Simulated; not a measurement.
**Angle-resolved view of monolayer GaS**

Aim: the bands that angle-resolved photoemission would see on monolayer GaS, and the vacuum level.

Calculated with an electronic-structure code; DFT, PBE, plane-wave PAW, default files, scalar-relativistic, in the first sound run; inputs show where later runs differ.

### 1. The starting structure

Symmetry: P6_3/mmc, No. 194, hexagonal system. The conventional cell has a = 3.585 Å, b = 3.585 Å, c = 15.500 Å, α = 90.00°, β = 90.00°, γ = 120.00°. Nearest to Ga lie 3 S at 2.34 Å and 1 Ga at 2.48 Å. Nearest to S lie 3 Ga at 2.34 Å. Farther neighbours and most contacts between anions are not listed.

### 2. The crystal that the slab is cut from

The crystal itself, as given and without relaxation, is the reference for what the surface changes.

input.yaml

```yaml
crystal:
  lattice:
    - [3.585, 0.0, 0.0]
    - [-1.7925, 3.1047010726, 0.0]
    - [0.0, 0.0, 15.5]
  atoms:
    - { symbol: Ga, position: [0.6666666667, 0.3333333333, 0.83] }
    - { symbol: Ga, position: [0.3333333333, 0.6666666667, 0.33] }
    - { symbol: Ga, position: [0.6666666667, 0.3333333333, 0.67] }
    - { symbol: Ga, position: [0.3333333333, 0.6666666667, 0.17] }
    - { symbol: S, position: [0.6666666667, 0.3333333333, 0.4] }
    - { symbol: S, position: [0.3333333333, 0.6666666667, 0.9] }
    - { symbol: S, position: [0.6666666667, 0.3333333333, 0.1] }
    - { symbol: S, position: [0.3333333333, 0.6666666667, 0.6] }
kpoints:
  mp_grid: { grid: [12, 12, 2] }
scf:
  occupations: { method: fermi_dirac, width: 0.02 }
  n_extra_bands: 12
hamiltonian:
  xc: pbe
  pseudopotentials: { kind: paw }
output:
  forces: true
  stress: true
  efg: { contact_densities: true }
  dos:
    projected: true
    de: 0.05
    e_range: [-30, 12]
    nscf_kmesh: { grid: [12, 12, 4] }
```

Command:

```console
$ dft run input.yaml --threads 2 --pin off --max-ram 4096MiB --backend cpu --events-out ev --progress --plain --runs-dir out
```

Numbers of over 12 decimals in the logs are rounded to 6 here.

Output:

```text
scf.n_extra_bands = 12 over 38 filled bands (N_el = 76.0): the run solves 50 bands
Engine: dft, aarch64-unknown-linux-gnu
Pseudopotentials: kind: paw
Pseudopotential: Ga, paw, valence charge 13, recommended cutoff 420 eV (normal), Ga.paw
Pseudopotential: S, paw, valence charge 6, recommended cutoff 420 eV (normal), S.paw
Functional definition: PBE
  parameter kappa = 0.804
  parameter beta = 0.066725
  exchange = pbe_x(kappa = kappa, mu = beta*pi^2/3)
  correlation = pbe_c(beta = beta)
Crystal: 8 atoms, lattice volume = 172.520 Å³
Basis set: ecut = 420 eV, 3333 PW (Γ), exchange–correlation on 48×48×216 points (8 copies of the dense FFT grid, shifted against one another)
Bands: 50, of which v1, the nominal top of the filled ones, is band 38 counted from 1 (37 counted from 0)
Symmetry: 24 space group operations
Space group: P63/mmc (ITA 194), of the structure as read, at distance tolerance 5.6e-5 Å
k-points: 38 of 288
Non-local potential: Ga, projectors of the file, l = 0: 2, l = 1: 2, l = 2: 3, l = 3: 1
Non-local potential: S, projectors of the file, l = 0: 2, l = 1: 2, l = 2: 2
PAW form: soft (Blöchl's): semilocal exchange-correlation on the pseudo side does not see the compensation charge
PAW one-centre angular grid: Ga, 590 points (default); XC on 64 Gauss nodes
PAW one-centre angular grid: S, 110 points (default); XC on 64 Gauss nodes
Initial density: superposition of atomic densities (neutral atoms: chi_scale 0, normalization atom), corrected by the library's trained network
Initial wavefunctions: pseudopotential atomic-orbital guess
Functional: x = pbe(κ = 0.804, μ = 0.219515), c = pbe(β = 0.066725)
SCF iter   1: F=—  HF=-18745.469808 eV  |F-HF|=—  |Δ(HF+E_count)|=         —  Δρ=1.30e-3  dr2=2.63e-3  ethr=1.77e-3  ⟨swp⟩=6.0  Hψ=7330  notcnv=0  defer=4
preconditioner: auto → Resta (q_TF=auto, 2.380 Å⁻¹)  ε∞=3.7  [insulator: Δε(μ)=1.568 eV  Ē_g=14.960 eV  σ=0.020 eV  W_gap=1.00  n_scr=52 (ndim 8)  ℏωp=24.6 eV  f_vac=0.035  D(μ)=0.00/eV (n_scr^D=0)  ε∞_Penn≈3.7]
SCF iter   2: F=—  HF=-18745.469359 eV  |F-HF|=—  |Δ(HF+E_count)|=   4.49e-4  Δρ=6.86e-4  dr2=5.77e-4  ethr=3.46e-6  ⟨swp⟩=2.1  Hψ=3688  notcnv=0  defer=128
SCF iter   3: F=—  HF=-18745.469751 eV  |F-HF|=—  |Δ(HF+E_count)|=   3.91e-4  Δρ=2.20e-4  dr2=5.91e-5  ethr=7.59e-7  ⟨swp⟩=2.0  Hψ=3068  notcnv=0  defer=128
SCF iter   4: F=—  HF=-18745.469834 eV  |F-HF|=—  |Δ(HF+E_count)|=   8.36e-5  Δρ=7.78e-5  dr2=8.29e-6  ethr=7.78e-8  ⟨swp⟩=2.0  Hψ=3058  notcnv=0  defer=128
SCF iter   5: F=—  HF=-18745.469842 eV  |F-HF|=—  |Δ(HF+E_count)|=   8.04e-6  Δρ=2.66e-5  dr2=1.45e-6  ethr=1.09e-8  ⟨swp⟩=2.0  Hψ=2917  notcnv=0  defer=128
SCF iter   6: F=—  HF=-18745.469844 eV  |F-HF|=—  |Δ(HF+E_count)|=   2.09e-6  Δρ=7.66e-6  dr2=1.39e-7  ethr=1.90e-9  ⟨swp⟩=2.0  Hψ=2246  notcnv=0  defer=128
SCF iter   7: F=-18745.469844 eV  HF=-18745.469844 eV  |F-HF|=3.02e-10  |Δ(HF+E_count)|=   1.65e-7  Δρ=1.98e-6  dr2=1.62e-8  ethr=1.32e-10  ⟨swp⟩=8.8  Hψ=7824  notcnv=0
SCF 1 converged in 7 iterations: F = -18745.469844 eV  dr2 = 1.62e-8
  greatest PAW one-centre occupation: 0.995 electrons in one spin orbital (limit 2), on the Ga atom at site 3 (counted from 0), in its partial waves of l = 2
NSCF: frozen V_eff on 57 k-points
SCF converged after 7 iterations
Free energy (F): -18745.469844 eV
Harris-Foulkes:  -18745.469844 eV  (|F-HF|=3.02e-10)
Internal energy: -18745.469844 eV  (E = F + TS)
E sigma→0 (E₀):  -18745.469844 eV
Fermi energy:    7.129678 eV
--- Per-component energies (eV) ---
  E_band       = -315.458964
  E_kinetic    = 888.849365
  E_local      = -9991.922464  (includes V_loc(G=0)·N_el)
  E_nonlocal   = 1815.484886
  E_hartree    = 4610.384573
  E_xc         = -663.661029
  E_vxc        = -580.183761  (∫ρ·V_xc dr)
  E_paw        = -10358.831952  (= ΣΔE_a)
  E_vpaw       = -1668.452091  (= ΣTr[D̂ρ^β])
  E_aug_tail   = -0.000440  (compensation charges beyond the density's cutoff)
  E_ewald      = -5045.772784
  E_smearing   = -0.000000  (= −TS)
  E_closure    = 0.000000  (closes the sum)
  Σ components = -18745.469844   (vs F -18745.469844, Δ=0.00e0)
--- Forces (eV/Å), atoms counted from 1 ---
  atom   1  Ga    -0.00000000     0.00000000    -0.23924540
  atom   2  Ga    -0.00000000    -0.00000000    -0.23924540
  atom   3  Ga     0.00000000     0.00000000     0.23924540
  atom   4  Ga    -0.00000000    -0.00000000     0.23924540
  atom   5  S      0.00000000     0.00000000     0.03216153
  atom   6  S      0.00000000    -0.00000000     0.03216153
  atom   7  S     -0.00000000     0.00000000    -0.03216153
  atom   8  S      0.00000000    -0.00000000    -0.03216153
  max |Σ_I F_I| component: 5.55e-17 eV/Å
--- Stress (GPa, compression-positive) ---
        2.487909       0.000000       0.000000
       -0.000000       2.487909       0.000000
        0.000000       0.000000       1.506089
  P = ⅓ Tr σ = 2.1606 GPa (21.606 kbar)
--- PAW observables at the nuclei: V_zz in 10²¹ V/m², potentials from the cell's mean, atoms counted from 1 ---
  atom   1  Ga V_zz =    -7.392681   η = 0.0000   by run symmetry: allowed
            electrostatic potential = -4129.091240 V   contact ρ = 187417.846672 e/Å³
  atom   2  Ga V_zz =    -7.392681   η = 0.0000   by run symmetry: allowed
            electrostatic potential = -4129.091240 V   contact ρ = 187417.846672 e/Å³
  atom   3  Ga V_zz =    -7.392681   η = 0.0000   by run symmetry: allowed
            electrostatic potential = -4129.091240 V   contact ρ = 187417.846672 e/Å³
  atom   4  Ga V_zz =    -7.392681   η = 0.0000   by run symmetry: allowed
            electrostatic potential = -4129.091240 V   contact ρ = 187417.846672 e/Å³
  atom   5  S  V_zz =    -5.618927   η = 0.0000   by run symmetry: allowed
            electrostatic potential = -1632.523565 V   contact ρ = 19769.466391 e/Å³
  atom   6  S  V_zz =    -5.618927   η = 0.0000   by run symmetry: allowed
            electrostatic potential = -1632.523565 V   contact ρ = 19769.466391 e/Å³
  atom   7  S  V_zz =    -5.618927   η = 0.0000   by run symmetry: allowed
            electrostatic potential = -1632.523565 V   contact ρ = 19769.466391 e/Å³
  atom   8  S  V_zz =    -5.618927   η = 0.0000   by run symmetry: allowed
            electrostatic potential = -1632.523565 V   contact ρ = 19769.466391 e/Å³
--- Band table (eV; the first three rows and the last of 38) ---
  k-point 0: bands = [... 34 lower, 4.9008, 4.9241, 4.9241, 6.3503, 7.9944, 8.6933, 9.1905, 9.3995, ... 8 higher]
  k-point 1: bands = [... 34 lower, 4.8940, 4.8940, 5.6242, 5.6242, 8.4348, 8.4348, 9.2769, 9.2769, ... 8 higher]
  k-point 2: bands = [... 34 lower, 4.7234, 4.8292, 5.1342, 6.3063, 8.4434, 9.0118, 9.5716, 9.7765, ... 8 higher]
  k-point 37: bands = [... 34 lower, 3.8017, 3.8017, 4.5159, 4.5159, 8.3510, 8.3510, 9.4104, 9.4104, ... 8 higher]
```

It took 27 s on 2 threads of Arm Neoverse V1, shared host; peak memory 0.6 GiB.

In the SCF lines HF is the Harris–Foulkes energy and dr2 the Hartree energy of the density residual, in eV; the loop may stop once dr2 is under the threshold and the program's other checks hold. Hψ counts applications of the Hamiltonian.

Numbers from this step:

| Item | Value |
| --- | --- |
| free energy | -18745.4698 eV |
| Fermi energy | 7.130 eV |
| symmetry operations | 24 |
| pressure | 2.161 GPa |
| gap on the k-mesh | 1.577 eV |
| zero of energy | valence-band maximum |
| share of occupied states in no projected shell | 0.0032 of the occupied states in the window |

The spectra weight each projected shell by its atomic cross section (Dirac–Hartree–Slater) and angular factor, for linear light with the analyser at 54.7° from the polarisation. Broadening, on top of any smearing of the DOS itself: a Gaussian of 0.35 eV and a Lorentzian of 0.05 eV plus 0.05 times the binding energy (full widths), Fermi edge at 20 K. Curves are cut 10 eV under the photon energy, above any shell that the free atom's threshold puts out of reach, or at the lower edge of the window: 16.6 eV at 40.8 eV, 16.6 eV at 100 eV, 16.6 eV at 1486.7 eV and 16.6 eV at 9251.7 eV. Dipole terms alone, which is rough above 3 keV; no background, satellites or final-state effects.

Share of each shell in the spectrum's area (%), by photon energy:

```
shell  40.8 eV  100 eV  1486.7 eV  9251.7 eV
Ga 4s      1.5     0.5        3.5       28.6
Ga 4p      1.2     0.2        2.0        4.7
Ga 3d     78.4    90.7       79.6       25.8
 S 3s      6.8     2.2        8.7       36.1
 S 3p     12.1     6.5        6.2        4.8
```

### 3. Relaxation

System of this step: GaS. The cell holds 4 atoms: 2 S and 2 Ga. Cell: a = 3.585 Å, b = 3.585 Å, c = 19.650 Å, α = 90.0°, β = 90.0°, γ = 120.0°. It derives from GaS. How the cell was made: sheets cut from a layered crystal; 1 sheet. Regions: L1, 1 atom (1 S); L2, 1 atom (1 Ga); L3, 1 atom (1 Ga); rest, 1 atom (1 S). Vacuum lies along c.

The cut or typed positions aren't at rest, and spectra shift with geometry, so the relaxation comes first. A dispersion term is on.

input.yaml

```yaml
crystal:
  lattice:
    - [3.585, 0.0, 0.0]
    - [-1.7925, 3.104701073, 0.0]
    - [0.0, 0.0, 19.65]
  atoms:
    - { symbol: S, position: [0.666666667, 0.333333333, 0.618320611] }
    - { symbol: Ga, position: [0.333333333, 0.666666667, 0.563104326] }
    - { symbol: Ga, position: [0.333333333, 0.666666667, 0.436895674] }
    - { symbol: S, position: [0.666666667, 0.333333333, 0.381679389] }
kpoints:
  mp_grid: { grid: [6, 6, 1] }
scf:
  occupations: { method: fermi_dirac, width: 0.02 }
  n_extra_bands: 8
hamiltonian:
  xc: pbe
  pseudopotentials: { kind: paw }
  dispersion: d3bj
output:
  forces: true
  write_potential: true
  volumetric_format: []
relax:
  f_tol: 0.03
  max_steps: 45
  cell: { fix: [c, alpha, beta] }
```

Output:

```text
[...]
Crystal: 4 atoms, lattice volume = 218.711 Å³
Basis set: ecut = 420 eV, 4187 PW (Γ), exchange–correlation on 48×48×270 points (8 copies of the dense FFT grid, shifted against one another)
Bands: 27, of which v1, the nominal top of the filled ones, is band 19 counted from 1 (18 counted from 0)
Symmetry: 12 space group operations
[...]
k-points: 7 of 36 (time reversal used)
[...]
SCF iter   1: F=—  HF=-9373.616334 eV  |F-HF|=—  |Δ(HF+E_count)|=         —  Δρ=1.04e-3  dr2=2.91e-3  ethr=1.77e-3  ⟨swp⟩=7.1  Hψ=990  notcnv=0
[...]
SCF iter   6: F=-9373.614837 eV  HF=-9373.614837 eV  |F-HF|=1.35e-7  |Δ(HF+E_count)|=   9.79e-7  Δρ=2.66e-6  dr2=1.15e-8  ethr=2.63e-10  ⟨swp⟩=10.0  Hψ=1311  notcnv=0
SCF 1 converged in 6 iterations: F = -9373.614837 eV  dr2 = 1.15e-8
[...]
relax step   1: F+E_penalty+E_count = -9373.61483712 eV  Δ(F+E_penalty+E_count) = +0.000e0 eV  max|allowed force component| = 2.750e-1 eV/Å  Δτ_max = 0.0000 Å  P = +0.086 GPa  Ω = 218.711 Å³  fix = [c, alpha, beta]  reactions: c -0.217 GPa  (6 SCF iters, dr2 threshold 1.00e-7 eV, accepted)
Crystal: 4 atoms, lattice volume = 219.198 Å³
[...]
iter 1 solved again at ethr=1.25e-6 eV; its pass at ethr=3.10e-3 eV (dr2=4.75e-4 eV) is discarded
[...]
SCF iter   5: F=-9373.618787 eV  HF=-9373.618788 eV  |F-HF|=3.31e-7  |Δ(HF+E_count)|=   4.24e-7  Δρ=1.12e-5  dr2=2.13e-7  ethr=1.05e-9  ⟨swp⟩=10.0  Hψ=1418  notcnv=0
SCF 2 converged in 5 iterations: F = -9373.618787 eV  dr2 = 2.13e-7
  Residual-converged pass: ⟨swp⟩=1.1  Hψ=218  notcnv=0  max |occ|·‖R‖ = 6.7e-9 eV (tolerance 1.0e-8 eV)  dr2=2.13e-7  dr2_onsite=2.51e-7  max |Δocc| = 0.0e0
[...]
relax step   2: F+E_penalty+E_count = -9373.61878737 eV  Δ(F+E_penalty+E_count) = -3.950e-3 eV  max|allowed force component| = 3.013e-2 eV/Å  Δτ_max = 0.0146 Å  P = +0.069 GPa  Ω = 219.198 Å³  energy of the carried Pulay correction = -3.802e-5 eV  fix = [c, alpha, beta]  reactions: c +0.028 GPa  (5 SCF iters, dr2 threshold 4.00e-7 eV, accepted)
Crystal: 4 atoms, lattice volume = 219.576 Å³
Basis set: ecut = 420 eV, 4193 PW (Γ), exchange–correlation on 48×48×270 points (8 copies of the dense FFT grid, shifted against one another)
[...]
SCF iter   5: F=-9373.618917 eV  HF=-9373.618917 eV  |F-HF|=1.75e-9  |Δ(HF+E_count)|=   2.68e-8  Δρ=1.70e-6  dr2=3.98e-9  ethr=1.49e-10  ⟨swp⟩=9.1  Hψ=1209  notcnv=0
SCF 3 converged in 5 iterations: F = -9373.618917 eV  dr2 = 3.98e-9
relax step   3: F+E_penalty+E_count = -9373.61891666 eV  Δ(F+E_penalty+E_count) = -1.293e-4 eV  max|allowed force component| = 8.910e-4 eV/Å  Δτ_max = 0.0010 Å  P = +0.007 GPa  Ω = 219.576 Å³  energy of the carried Pulay correction = -6.741e-5 eV  fix = [c, alpha, beta]  reactions: c -0.003 GPa  (5 SCF iters, dr2 threshold 5.67e-8 eV, accepted)
Basis set: ecut = 420 eV, 4193 PW (Γ), exchange–correlation on 50×50×270 points (8 copies of the dense FFT grid, shifted against one another)
[...]
SCF iter   7: F=-9373.618980 eV  HF=-9373.618980 eV  |F-HF|=2.62e-10  |Δ(HF+E_count)|=   1.10e-9  Δρ=1.01e-8  dr2=3.97e-13  ethr=1.00e-12  ⟨swp⟩=5.0  Hψ=828  notcnv=0
SCF 4 converged in 7 iterations: F = -9373.618980 eV  dr2 = 3.97e-13
relax step   4: F+E_penalty+E_count = -9373.61897952 eV  Δ(F+E_penalty+E_count) = -6.286e-5 eV  max|allowed force component| = 8.978e-4 eV/Å  Δτ_max = 0.0000 Å  P = +0.006 GPa  Ω = 219.576 Å³  fix = [c, alpha, beta]  reactions: c -0.003 GPa  stress off target by 1.12e-2 GPa on what of the cell is left free  SCF on the basis re-selected at this cell (its energy is not comparable with the rows above)  (7 SCF iters)
basis re-selected at this cell: Δ(F+E_penalty+E_count) = -6.286e-5 eV, ΔP = -0.000 GPa vs the last step (what re-selecting the basis moved, of the pressure what is left beyond the Pulay correction that the steps carried, after the strain that the cell walked since its last selection, with what the two solves' SCF thresholds leave and, on support functions, any second-order correction that the steps lacked; it is no measure of the basis error at this ecutwfc). The dense FFT grid was sized anew with the basis: this SCF ran on 25×25×135 points, the steps before it on 24×24×135, so part of this shift can come from that change (see relax.cell in the input reference). [rest of the remark cut]
SCF converged after 7 iterations
an eigenvalue changed by more than its tolerance at an iteration that met the thresholds in force, so the SCF went on 1 time: the last check found none over its tolerance
Free energy (F): -9373.618980 eV
[...]
Internal energy: -9373.618980 eV  (E = F + TS)
E sigma→0 (E₀):  -9373.618980 eV
Fermi energy:    -0.321801 eV
[...]
--- Forces (eV/Å), atoms counted from 1 ---
  atom   1  S     -0.00000000    -0.00000000     0.00025476
  atom   2  Ga     0.00000000     0.00000000     0.00089779
  atom   3  Ga     0.00000000     0.00000000    -0.00089779
  atom   4  S     -0.00000000    -0.00000000    -0.00025476
  max |Σ_I F_I| component: 2.78e-17 eV/Å
--- Stress (GPa, compression-positive) ---
        0.011230       0.000000      -0.000000
       -0.000000       0.011230       0.000000
       -0.000000       0.000000      -0.002961
  P = ⅓ Tr σ = 0.0065 GPa (0.065 kbar)
--- Band table (eV; the first three rows and the last of 7) ---
  k-point 0: bands = [... 15 lower, -2.4118, -2.3147, -2.3147, -1.7038, 1.0050, 2.0750, 3.7919, 3.7919, ... 4 higher]
  k-point 1: bands = [... 15 lower, -3.6094, -2.8050, -2.6655, -1.5993, 1.9513, 2.3132, 3.6950, 4.1902, ... 4 higher]
  k-point 2: bands = [... 15 lower, -3.7161, -3.4391, -3.2428, -2.0274, 1.1706, 1.6356, 3.5854, 3.6749, ... 4 higher]
  k-point 6: bands = [... 15 lower, -5.3205, -3.7763, -3.1464, -2.9498, 1.1512, 2.2965, 3.4011, 4.2042, ... 4 higher]
--- Relaxed structure (3 steps of the walk, 3 accepted, 1 SCFs on fresh bases) ---
  F+E_penalty+E_count = -9373.61897952 eV   max|allowed force component| = 8.978e-4 eV/Å   (the final SCF, on the basis selected at the relaxed cell)
  cell:  # Å, volume = 219.5755 Å³
    - [3.592075, 0.0, 0]
    - [-1.796037, 3.110828, 0]
    - [0, 0, 19.65]
  atoms:
    - { symbol: S, position: [0.666667, 0.333333, 0.617913] }
    - { symbol: Ga, position: [0.333333, 0.666667, 0.562341] }
    - { symbol: Ga, position: [0.333333, 0.666667, 0.437659] }
    - { symbol: S, position: [0.666667, 0.333333, 0.382087] }
```

Wall time 8.3 s (2 threads); peak memory 0.42 GiB.

The steps of the relaxation:

```
step  energy less that of the first step (eV)  largest force component (eV/Å)  pressure (GPa)  volume (Å³)
   1                                   0.0000                          0.2750            0.09       218.71
   2                                  -0.0040                          0.0301            0.07       219.20
   3                                  -0.0041                          0.0009            0.01       219.58
  4*                                  -0.0041                          0.0009            0.01       219.58
```

Relaxation steps marked * repeat the geometry before them on a plane-wave basis chosen anew for their cell, so energy and pressure can jump there.

Forces are held to the 12 operations that the run works with; a distortion that breaks them can't arise in this run.

```
cell as run  before  after  change
      a (Å)   3.585  3.592  +0.2 %
      b (Å)   3.585  3.592  +0.2 %
```

The atoms that moved most (Å, along periodic axes as changes of fractional coordinates times the final cell, across vacuum about the mean position):

```
atom     dx     dy      dz  length
 Ga2  0.000  0.000  -0.015   0.015
 Ga3  0.000  0.000   0.015   0.015
  S4  0.000  0.000   0.008   0.008
  S1  0.000  0.000  -0.008   0.008
```

Final coordinates:

```xyz
4
Lattice="3.5921 0.0000 0.0000 -1.7960 3.1108 0.0000 0.0000 0.0000 19.6500" Properties=species:S:1:pos:R:3
S     1.7960    1.0369   12.1420
Ga    0.0000    2.0739   11.0500
Ga    0.0000    2.0739    8.6000
S     1.7960    1.0369    7.5080
```

A gap read on the k-mesh alone can miss the band edges.

This step gave:

```
free energy                                                         : -9373.6190 eV
Fermi energy                                                        : -0.3218 eV
symmetry operations                                                 : 12
pressure                                                            : 0.006500 GPa
gap on the k-mesh                                                   : 2.541 eV
ionisation potential, upper face                                    : 6.267 eV
upper vacuum level less the lowest empty level (Kohn–Sham affinity) : 3.726 eV
ionisation potential, lower face                                    : 6.267 eV
```

The relaxation ends with a largest force component of 9.0e-4 eV/Å.

[end of part 1 of 3]

[Logs are printed without paths, hosts, clocks, repeated set-up lines and the standing remarks that a program may print on its own settings, such as how far it seeks lower states.]

[Hosts, paths, dates, database ids (printed as entryN), source tags and the programs' standing remarks are cut or masked in the printed files.]

[Maps of the electrostatic potential energy from the program leave out the sawtooth potential of an applied field or a dipole correction, so their vacuum need not be flat; work functions include it.]
